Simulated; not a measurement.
# SrO (Fm-3m): Tl_Sr, q = 0, part 2 of 2

Wanted: the geometry of Tl_Sr at charge 0 in SrO (Fm-3m), and the states that it brings. We take a cell of 54 host atoms with 1 Sr taken out and 1 Tl put in.

Plane-wave PAW DFT, r2SCAN; relaxation and single points of a defect supercell.

So far: The starting structure; Relaxation, r2SCAN.

**3. Single point on the relaxed structure**

Level of this step: plane-wave PAW DFT, r2SCAN; single point of a neutral defect supercell on the structure relaxed with r2SCAN; PAW set soft_1.

The relaxed structure is kept and the sampling changed to a 2×2×2 shifted mesh. This run also reports how far each state near the gap is spread, and the spin density at the nuclei.

The sampling is now a 2×2×2 shifted mesh.

The input, q0_M1.point/input.yaml:

```yaml
crystal:
  checkpoint: "../q0_M1.relax.run"
  host: checkpoint
basis:
  ecutwfc: 500
  xc_grid: 2
hamiltonian:
  xc: r2scan
  pseudopotentials: { kind: paw, paw: { folder: soft_1 } }
kpoints:
  mp_grid: { grid: [2, 2, 2], shift: [0.5, 0.5, 0.5] }
magnetization:
  spin_polarized: true
  initial_magnetization: 1
  spin_locking: { lock_magnetization: hard }
scf:
  occupations: { method: fermi_dirac, width: 0.01 }
  max_iter: 60
output:
  forces: true
  eigenvalues: true
  charged_corrections:
    epsilon: 3.86
    static_epsilon: 21.43
    defect_position: [0.5, 0.5, 0.5]
  eigenstates: { localisation: true }
  populations: true
  efg: {}
checkpoint:
  read: "../q0_M1.relax.run"
  write: "../q0_M1.point.run"
  compress: false
  write_wavefunctions: false
  write_every: 100000
```

Launch:

```sh
dft run input.yaml --threads 4 --pin off --max-ram 15073MiB --backend cpu --events-out ev --progress --plain --runs-dir out
```

Numbers of over 12 decimals in the logs are rounded to 6 here.

Output:

```text
[...]
crystal.checkpoint: the structure is that of <dir>, a `relax` run, at its step 5: its result, under r2scan at a charge of 0 e; 54 atoms read, 0 with a starting moment; crystal.structure_sha256 for this input is
Sr, Tl: output.efg is read without spin–orbit coupling, which moves field gradients at and beside such atoms by some per cent and up to a factor of two; PAW files take it under magnetization.noncollinear and magnetization.spin_orbit
[...]
Crystal: 54 atoms, lattice volume = 927.516 Å³
Basis set: ecut = 500 eV, 23505 PW (Γ), exchange–correlation on 160×160×160 points (8 copies of the dense FFT grid, shifted against one another)
Bands: 272, of which v1, the nominal top of the filled ones, is band 218 counted from 1 (217 counted from 0)
Symmetry: 1 space group operations
[...]
k-points: 4 of 8 (time reversal used)
[...]
Stability of the state it starts from, as read at its close in the collinear treatment: not read, because the mixer in use, unlike msr1, does not test its closes by its own steps (another_mixer); its run was given moments
Starting moments: Σ|m| = 1 μB on 54 of 54 sites; this step starts from the density that it was given
[...]
SCF iter   1: F=—  HF=-119331.349635 eV  |F-HF|=—  |Δ(HF+E_count)|=         —  Δρ=3.84e-4 (↑2.51e-4 ↓3.84e-4)  dr2=2.87e-3  dr2_τ=4.02e-5  dr2_m=1.73e-4  M=1.000 μB ∫|m|=1.233 μB  β_m=1.20  ethr=2.96e-7  ⟨swp⟩=13.9  Hψ=22466  notcnv=0  defer=29
eigensolver tolerance schedule calibrated: the retry pair's looser diagonalisation under-reported the residual by θ = 0.55 (0.14/decade); [...]
[...]
SCF iter   2: F=—  HF=-119331.349209 eV  |F-HF|=—  |Δ(HF+E_count)|=   4.26e-4  Δρ=1.46e-4 (↑1.37e-4 ↓1.46e-4)  dr2=4.68e-4  dr2_τ=1.04e-5  dr2_m=1.16e-6  M=1.000 μB ∫|m|=1.234 μB  β_m=1.20  ethr=2.96e-7  ⟨swp⟩=2.8  Hψ=4068  notcnv=0  defer=27  κ⁻¹=1.0e0(r=1)
[...]
SCF iter   8: F=-119331.350948 eV  HF=-119331.350948 eV  |F-HF|=3.93e-10  |Δ(HF+E_count)|=   4.98e-9  Δρ=6.70e-7 (↑6.70e-7 ↓6.56e-7)  dr2=1.03e-8  dr2_τ=1.88e-10  dr2_m=1.71e-10  M=1.000 μB ∫|m|=1.236 μB  ethr=3.43e-12  ⟨swp⟩=3.0  Hψ=4598  notcnv=0
SCF 1 converged in 8 iterations: F = -119331.350948 eV  dr2 = 1.03e-8
[...]
this state was not tested for a lower state beside it, because the mixer in use, unlike msr1, does not test its closes by its own steps (another_mixer; see scf.mixing.algorithm and scf.lower_state_search)
SCF converged after 8 iterations
Magnetization: 1.0000 μB (218.0000 up, 217.0000 down)
Absolute magnetization: 1.2146 μB (∫|ρ↑−ρ↓|, with the PAW one-centre terms)
[...]
Per-site moments (μB) at R_I (Å): [(-2.310874176537688e-5, 1.063961), (0.015227, 1.059683), (-2.328459887440946e-5, 1.063852), [... 51 left out ...]
Free energy (F): -119331.350948 eV
[...]
Internal energy: -119331.350948 eV  (E = F + TS)
E sigma→0 (E₀):  -119331.350948 eV
Fermi energy:    8.868631 (↑ 10.136401, ↓ 8.293694) eV
[...]
--- Forces (eV/Å), atoms counted from 1 ---
  atom   1  Sr    -0.00110285     0.00123268     0.00088120
  atom   2  O     -0.00047403    -0.00202951     0.00165988
  [... 6 atoms left out ...]
  atom   9  Sr    -0.00004697    -0.00019623     0.00186348
  [... 11 atoms left out ...]
  atom  21  Sr     0.00101889     0.00171094    -0.00014195
  [... 1 atom left out ...]
  atom  23  Sr    -0.00127968    -0.00122563    -0.00003079
  [... 3 atoms left out ...]
  atom  27  Tl    -0.00406554    -0.00034842    -0.00360532
  [... 2 atoms left out ...]
  atom  30  O      0.00252018     0.00087171    -0.01605126
  [... 3 atoms left out ...]
  atom  34  O     -0.00033785    -0.01411795    -0.00093564
  [... 1 atom left out ...]
  atom  36  O      0.01946067    -0.00173729    -0.00245385
  [... 9 atoms left out ...]
  atom  46  O     -0.00854259     0.00195011    -0.00086156
  [... 1 atom left out ...]
  atom  48  O     -0.00049338     0.01533097    -0.00154189
  [... 3 atoms left out ...]
  atom  52  O     -0.00090523    -0.00118107     0.01782862
  [... 2 atoms left out ...]
  max |Σ_I F_I| component: 1.03e-2 eV/Å
--- PAW observables at the nuclei: V_zz in 10²¹ V/m², potentials from the cell's mean, atoms counted from 1 ---
  [... 16 lines on atoms farther from the defect left out ...]
  atom   9  Sr V_zz =    +0.441205   η = 0.0150   by run symmetry: allowed
            electrostatic potential = -5511.371642 V   contact ρ = 414135.903521 e/Å³   contact ρ_s (e/Å³): all electrons -0.046494, valence -0.043408
  [... 22 lines on atoms farther from the defect left out ...]
  atom  21  Sr V_zz =    +0.478260   η = 0.0704   by run symmetry: allowed
[...]
atom  23  Sr V_zz =    +0.436298   η = 0.0530   by run symmetry: allowed
[...]
atom  27  Tl V_zz =    -0.057071   η = 0.8442   by run symmetry: allowed
[...]
atom  30  O  V_zz =    +4.414951   η = 0.0028   by run symmetry: allowed
[...]
atom  34  O  V_zz =    +4.425836   η = 0.0004   by run symmetry: allowed
[...]
atom  36  O  V_zz =    +4.463184   η = 0.0010   by run symmetry: allowed
[...]
atom  46  O  V_zz =    +4.372207   η = 0.0011   by run symmetry: allowed
[...]
atom  48  O  V_zz =    +4.420499   η = 0.0010   by run symmetry: allowed
[...]
atom  52  O  V_zz =    +4.442591   η = 0.0014   by run symmetry: allowed
[...]
--- Band table (eV; the first three rows and the last of 8) ---
[...]
[... further k-points left out ...]
--- Löwdin populations: 54 sites ---
  site symbol       q [e]    m [muB]
     0     Sr      8.3323    -0.0000
     1      O      7.3736     0.0154
  [... 6 atoms left out ...]
     8     Sr      8.3197     0.0003
  [... 11 atoms left out ...]
    20     Sr      8.3198     0.0003
  [... 1 atom left out ...]
    22     Sr      8.3197     0.0003
  [... 3 atoms left out ...]
    26     Tl     12.8271     0.2344
  [... 2 atoms left out ...]
    29      O      7.2295     0.1242
  [... 3 atoms left out ...]
    33      O      7.2289     0.1243
  [... 1 atom left out ...]
    35      O      7.2280     0.1242
  [... 9 atoms left out ...]
    45      O      7.2307     0.1237
  [... 1 atom left out ...]
    47      O      7.2293     0.1241
  [... 3 atoms left out ...]
    51      O      7.2284     0.1245
  [... 2 atoms left out ...]
  spilling = 0.017162 (of n_electrons = 435.000000)
```

The job ended after 4.1 min (4 threads of Arm Neoverse V2, shared host; peak memory 6.5 GiB).

Under r2SCAN at a 2×2×2 shifted mesh the largest force component on this structure is 0.02 eV/Å.

From eigenstates.tsv, first k-point; energies on the run's zero. The participation number counts the atoms that a state is spread over, of 54; bands count from 0.

```csv
spin,band,energy (eV),occupation,participation,largest share on,share
down,211,7.349,1.00,21.5,O28,0.08
down,212,7.354,1.00,22.8,O32,0.06
down,213,7.387,1.00,16.4,O2,0.11
down,214,7.387,1.00,16.3,O34,0.13
down,215,7.461,1.00,29.4,O2,0.05
down,216,7.461,1.00,29.4,O2,0.05
down,217,9.120,0.00,7.4,Tl27,0.26
down,218,11.893,0.00,47.9,Sr1,0.03
down,219,11.915,0.00,47.6,Sr11,0.03
down,220,11.915,0.00,47.7,Sr47,0.03
down,221,12.379,0.00,46.2,Sr17,0.03
up,212,7.343,1.00,19.6,O54,0.09
up,213,7.343,1.00,19.7,O28,0.09
up,214,7.345,1.00,19.9,O18,0.07
up,215,7.438,1.00,23.5,O28,0.06
up,216,7.438,1.00,23.5,O54,0.06
up,217,8.573,1.00,7.4,Tl27,0.26
up,218,11.888,0.00,48.3,Sr1,0.03
up,219,11.913,0.00,47.8,Sr11,0.03
up,220,11.913,0.00,47.8,Sr47,0.03
up,221,12.355,0.00,45.3,Tl27,0.03
up,222,12.406,0.00,46.5,Sr17,0.04
```

Under r2SCAN at the first k-point of a 2×2×2 shifted mesh, the highest filled state is spin up, spread over 7 of 54 atoms, and the lowest empty one, 0.55 eV above it, is spin down, spread over 7 of 54 atoms.

Valence electrons by atom (Löwdin), nearest atoms first, with the excess over far atoms of the same element, which can also hold differences between inequivalent host sites (the log counts sites from 0):

```
atom  distance from the centre (Å)  electrons  excess
Tl27                          0.01     12.827       -
 O30                          2.64      7.230  -0.145
 O34                          2.65      7.229  -0.145
 O36                          2.65      7.228  -0.146
 O48                          2.65      7.229  -0.145
 O46                          2.65      7.231  -0.144
 O52                          2.66      7.228  -0.146
 Sr9                          3.63      8.320  -0.011
```

The largest moments in the atoms' spheres: Tl27 0.18, O52 0.12, O34 0.12, O30 0.12, O36 0.12, O48 0.12 μB.

Contact couplings A = (2/3) μ0 ge μB gN μN ρs / (2S h), for each element's most abundant magnetic isotope:

```csv
atom,isotope,distance from the centre (Å),contact spin density (e/Å³),A (MHz)
Tl27,205Tl,0.01,203,78747.4
O52,17O,2.66,0.432,-38.8
O36,17O,2.65,0.432,-38.8
O34,17O,2.65,0.431,-38.7
O48,17O,2.65,0.431,-38.7
O30,17O,2.64,0.430,-38.7
O46,17O,2.65,0.428,-38.5
Sr49,87Sr,5.18,0.163,-4.7
Sr37,87Sr,5.17,0.162,-4.7
Sr41,87Sr,5.17,0.162,-4.7
```

From the caveats of place-levels on the r2SCAN run of this state at a 2×2×2 shifted mesh, each cut to its opening words:

- charge 0 (1 μB): its alignment with the host at atomic sites is doubtful: the cell is too small to show whether the defect's potential has decayed: take a larger one
- charge 0 (1 μB): flagged: stability check not made

**4. Outcome**

```yaml
charge: 0
total_moment: 1.00 μB, locked in the input
energy_gained_in_the_first_finished_relaxation_of_this_state_as_set_up: 0.47 eV, from the randomly displaced start
largest_displacement_from_the_ideal_sites: 0.07 Å
neighbours_of_tl27: O 2.64, O 2.65, O 2.65, O 2.65, O 2.65, O 2.66 Å
move_of_tl27_off_its_site: 0.00 Å
highest_filled_state_at_the_first_k_point: spin up, spread over 7 of 54 atoms
lowest_empty_state_at_the_first_k_point: 0.55 eV above it, spin down, spread over 7 of 54 atoms
largest_moment_in_an_atom_s_sphere: 0.18 μB on Tl27
largest_contact_hyperfine_coupling: 78747 MHz (205Tl, Tl27)
```

In words: At charge 0 the cell relaxes by 0.47 eV from its start (a figure that depends in part on that start) in its first finished relaxation; after the last one (r2SCAN) atoms stand up to 0.07 Å from the ideal sites; at the first k-point the highest filled state is spread over 7 of 54 atoms and the lowest empty one lies 0.55 eV above it. place-levels (r2SCAN) holds charge 0 at 1 μB, and puts (+1/0) at 1.44 eV and (0/−1) at 1.46 eV above the valence top, with a gap of 3.80 eV. The energy fell by 0.470 eV from the randomly displaced start; against the sites as typed, O46 ends farthest off, by 0.07 Å, once the mean shift is taken out. Keep in mind: r2SCAN makes the gap too small and tends to spread out bound carriers; spin–orbit coupling, which can matter with heavy atoms, is left out.

[Logs are printed without paths, hosts, clocks, repeated set-up lines and the standing remarks that a program may print on its own settings, such as how far it seeks lower states.]

[Hosts, paths, dates, database ids (printed as entryN), source tags and the programs' standing remarks are cut or masked in the printed files.]

[A defect's name tells the site on which it was built; relaxed atoms can leave that site.]

[For some hosts the program warned that the k-mesh of the response run may be too coarse for force constants and the static dielectric constant; such warnings are not shown here.]
